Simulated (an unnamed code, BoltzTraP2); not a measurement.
# Band extrema and thermoelectric coefficients of KI

How do electrons and holes move in KI? Find the band edges, their curvature and the transport coefficients against doping.

Method: DFT LDA, scalar-relativistic, plane waves, PAW, in the unnamed code.

Report form: the programs' logs are mostly left out.

## Step 1: The structure

The structure is cubic, space group Pm-3m (No. 221). Conventional cell: a = 4.291 Å, b = 4.291 Å, c = 4.291 Å, α = 90.00°, β = 90.00°, γ = 90.00°. Nearest to K lie 8 I at 3.72 Å. Nearest to I lie 8 K at 3.72 Å. Farther neighbours and most contacts between anions are not listed.

## Step 2: A first look on a coarse mesh

A cheap first run: it tells metal from semiconductor and sets the mesh and the occupations of what follows.

input.yaml reads:

```yaml
crystal:
  lattice:
    - [4.291197, 0.0, 0.0]
    - [0.0, 4.291197, 0.0]
    - [0.0, 0.0, 4.291197]
  atoms:
    - { symbol: K, position: [0.0, 0.0, 0.0] }
    - { symbol: I, position: [0.5, 0.5, 0.5] }
kpoints:
  mp_grid: { grid: [4, 4, 4] }
hamiltonian:
  xc: lda
scf:
  occupations: { method: gaussian, width: 0.1 }
output:
  forces: true
  stress: true
  eigenvalues: true
```

Started as:

```
dft run input.yaml --threads 2 --pin off --max-ram 5120MiB --backend cpu --events-out ev --progress --plain --runs-dir out
```

Run time: 0.63 s. Hardware: 2 threads of Arm Neoverse V2, shared host; peak memory 0.28 GiB.

A gap read on the k-mesh alone can miss the band edges.

Numbers from this step:

| Property | Result |
| --- | --- |
| free energy | -8854.9668 eV |
| pressure | -1.643 GPa |
| energy per atom | -4427.4834 eV |
| volume per atom | 39.51 Å³ |
| VBM k | 0, -0.5, -0.5 |
| CBM k | 0, 0, 0 |
| gap on the ground-state mesh | 2.980 eV |
| direct gap on the ground-state mesh | 3.349 eV |

The cell starts stretched (-1.6 GPa), and the mesh shows a gap of 2.98 eV.

## Step 3: Relaxing the structure

Gaps and masses hang on the geometry, which is therefore relaxed at this level first.

input.yaml, the sections that differ from step 2:

```yaml
kpoints:
  mp_grid: { grid: [6, 6, 6] }
scf:
  occupations: { method: gaussian, width: 0.02 }
relax:
  adjacent_minimum: "off"
  f_tol: 0.005
  max_steps: 80
  cell: { stress_tol: 0.05 }
# crystal, hamiltonian, output: as in step 2
```

The job ended after 4.9 s (2 threads; peak memory 0.32 GiB).

The steps of the relaxation:

```
step  energy less that of the first step (eV)  largest force component (eV/Å)  pressure (GPa)  volume (Å³)
   1                                   0.0000                          0.0000           -1.71        79.02
   2                                  -0.0328                          0.0000           -1.19        75.48
   3                                  -0.0534                          0.0000            0.46        68.41
   4                                  -0.0555                          0.0000            0.00        70.00
  5*                                  -0.0545                          0.0000            0.00        70.00
```

Relaxation steps marked * repeat the geometry before them on a plane-wave basis chosen anew for their cell, so energy and pressure can jump there.

The run keeps the 48 symmetry operations that it works with, so distortions that break them were not tested.

```
conventional cell, symmetrised  before  after   change
                         a (Å)   4.291  4.121   -4.0 %
                         b (Å)   4.291  4.121   -4.0 %
                         c (Å)   4.291  4.121   -4.0 %
              volume (Å³/atom)   39.51  35.00  -11.4 %
```

The relaxed structure:

```cif
data_structure
_symmetry_space_group_name_H-M 'P 1'
_symmetry_Int_Tables_number 1
_cell_length_a 4.1212
_cell_length_b 4.1212
_cell_length_c 4.1212
_cell_angle_alpha 90.000
_cell_angle_beta 90.000
_cell_angle_gamma 90.000
_cell_volume 70.00
loop_
_atom_site_label
_atom_site_type_symbol
_atom_site_fract_x
_atom_site_fract_y
_atom_site_fract_z
_atom_site_occupancy
K1 K 0.00000 0.00000 0.00000 1
I2 I 0.50000 0.50000 0.50000 1
```

Numbers from this step:

| Item | Value |
| --- | --- |
| free energy | -8855.0311 eV |
| pressure | -0.004569 GPa |
| energy per atom | -4427.5156 eV |
| volume per atom | 35.00 Å³ |
| gap on the ground-state mesh | 3.322 eV |
| direct gap on the ground-state mesh | 3.530 eV |

The relaxation ends with a pressure of 0.00 GPa.

## Step 4: Relaxing the structure

This relaxation starts from the cell in which the run before ended, with a plane-wave basis chosen for that cell.

Changes to input.yaml since step 3:

```diff
@@ -2,5 +2,5 @@
   lattice:
-    - [4.291197, 0.0, 0.0]
-    - [0.0, 4.291197, 0.0]
-    - [0.0, 0.0, 4.291197]
+    - [4.1212133185, 0.0, 0.0]
+    - [0.0, 4.1212133185, 0.0]
+    - [0.0, 0.0, 4.1212133185]
   atoms:
```

Run time: 2 s. Hardware: 2 threads; peak memory 0.31 GiB; 3.6 s of CPU time.

Little changed from the start: no atom moved by 0.005 Å and no cell edge by 0.1 %.

This step gave:

| Quantity | Value |
| --- | --- |
| pressure | -0.004567 GPa |

## Step 5: Tighter thresholds

The runs that follow take small differences, which need a base closer to rest than an ordinary relaxation gives.

input.yaml, the sections that differ from step 4:

```yaml
scf:
  occupations: { method: fixed }
relax:
  adjacent_minimum: "off"
  f_tol: 0.001
  max_steps: 60
  cell: { stress_tol: 0.01 }
# crystal, kpoints, hamiltonian, output: as in step 4
```

The job ended after 2 s (2 threads; peak memory 0.31 GiB; 3.7 s of CPU time).

Little changed from the start: no atom moved by 0.005 Å and no cell edge by 0.1 %.

This step gave:

```yaml
pressure: -0.004570 GPa
```

## Step 6: Bands over the whole zone

Transport needs the bands over the whole zone. They are solved at fixed density on 16×16×16 points, with empty bands.

input.yaml, the sections that differ from step 5:

```yaml
kpoints:
  mp_grid: { grid: [6, 6, 6] }
  band_path:
    path:
      - [[0.0, 0.0, 0.0], [0.0, 0.5, 0.0], [0.5, 0.5, 0.0], [0.0, 0.0, 0.0], [0.5, 0.5, 0.5], [0.0, 0.5, 0.0]]
      - [[0.5, 0.5, 0.5], [0.5, 0.5, 0.0]]
    npoints: 8
scf:
  occupations: { method: gaussian, width: 0.01 }
  n_extra_bands: 8
output:
  eigenvalues: true
  boltztrap: { nscf_kmesh: [16, 16, 16] }
checkpoint:
  read: start.run
  write: ck
  compress: false
  write_wavefunctions: false
  write_every: 100000
# crystal, hamiltonian: as in step 5
# relax: removed
```

Elapsed: 5.5 s, on 2 threads; peak memory 0.35 GiB; 11 s of CPU time.

The electronic bands at the labelled points (eV, zero at the Fermi level of the run; v1 is the highest filled band, c1 the lowest empty one):

```
    point     v3     v2     v1    c1    c2    c3    c4
        Γ  -2.10  -2.10  -2.10  1.66  2.62  2.62  6.70
  halfway  -3.53  -2.08  -2.08  2.73  3.10  4.37  6.57
        X  -4.49  -2.05  -2.05  3.90  4.12  5.20  5.72
  halfway  -4.14  -3.01  -1.87  3.04  4.04  5.52  5.62
        M  -3.73  -3.73  -1.66  1.87  3.86  4.92  4.92
  halfway  -3.47  -3.10  -1.97  3.38  3.55  4.92  5.64
        Γ  -2.10  -2.10  -2.10  1.66  2.62  2.62  6.70
  halfway  -3.24  -3.07  -3.07  4.25  4.27  4.27  5.29
        R  -3.75  -3.75  -3.75  3.83  3.83  3.83  7.42
  halfway  -3.95  -3.04  -2.86  3.35  3.83  4.76  5.86
        X  -4.49  -2.05  -2.05  3.90  4.12  5.20  5.72
jump to R  -3.75  -3.75  -3.75  3.83  3.83  3.83  7.42
  halfway  -3.74  -3.74  -2.88  2.66  4.28  4.28  5.87
        M  -3.73  -3.73  -1.66  1.87  3.86  4.92  4.92
```

The path shows an indirect gap of 3.32 eV (valence top at M, conduction bottom at Γ). The least direct gap is 3.53 eV.

## Step 7: Curvature at the band edges

The curvature is taken from levels at small steps around each extremum, in 13 directions and at two step lengths.

input.yaml, the sections that differ from step 6:

```yaml
kpoints:
  mp_grid: { grid: [6, 6, 6] }
output:
  eigenvalues: true
  eigenstates:
    kpoints:
      - [0.0, 0.0, 0.0]
      - [0.005247292, 0.0, 0.0]
      - [0.0, 0.005247292, 0.0]
      - [0.0, 0.0, 0.005247292]
      - [0.003710396, 0.003710396, 0.0]
      - [0.003710396, -0.003710396, 0.0]
      - [0.003710396, 0.0, 0.003710396]
      - [0.003710396, 0.0, -0.003710396]
      [... 151 more points cut here ...]
# crystal, hamiltonian, scf, checkpoint: as in step 6
```

The job ended after 4.8 s (2 threads; peak memory 0.35 GiB).

This step gave:

| Quantity | Value |
| --- | --- |
| gap | 3.322 eV |
| least direct gap at the extrema | 3.53 eV |

Principal masses from central differences at 0.008 and 0.03 1/Å; none where several bands meet, where no mass tensor could be fitted or where the gap at the point is too small for a parabola. Band extrema:

```
      band  point  k1    k2    k3  valleys in the zone  degeneracy  E - E_VBM (eV)  direct gap there (eV)  m1 (m_e)  m2 (m_e)  m3 (m_e)  DOS mass of one valley (m_e)  conductivity mass (m_e)  non-parabolicity (1/eV)
conduction      Γ   0     0     0                    1           1           3.322                  3.762     0.261     0.261     0.261                         0.261                    0.261                        -
conduction      M   0  -0.5  -0.5                    3           1            3.53                   3.53     0.405     0.405     0.647                         0.474                    0.463                        -
   valence      M   0  -0.5  -0.5                    3           1               0                   3.53     0.286      2.04      2.04                          1.06                    0.669                        -
```

Cartesian directions of the cell. Directional masses, by row:

```
      band  point  branch from the edge  offset from the edge (eV)  m along 100 (m_e)  m along 010 (m_e)  m along 001 (m_e)  m along 110 (m_e)  m along 101 (m_e)  m along 011 (m_e)  m along 111 (m_e)
conduction      Γ                     1                          0              0.261              0.261              0.261              0.261              0.261              0.261              0.261
conduction      M                     1                          0              0.647              0.405              0.405              0.499              0.499              0.405              0.463
   valence      M                     1                          0              0.286               2.04               2.04              0.501              0.501               2.04               0.67
```

Band alignment, in eV, zero at the valence-band maximum:

```
              energy (eV)
conduction Γ         3.32
conduction M         3.53
   valence M         0.00
```

The refined gap is 3.322 eV, within a few meV of the value on the ground-state mesh. Spin–orbit coupling is left out, and with these heavy atoms it can move the edges and change the masses.

[end of part 1 of 2]

[Launcher and loader lines and one remark on files are left out of these logs.]

[Logs are printed without paths, hosts, clocks, repeated set-up lines and the standing remarks that a program may print on its own settings, such as how far it seeks lower states.]

[Hosts, paths, dates, database ids (printed as entryN), source tags and the programs' standing remarks are cut or masked in the printed files.]
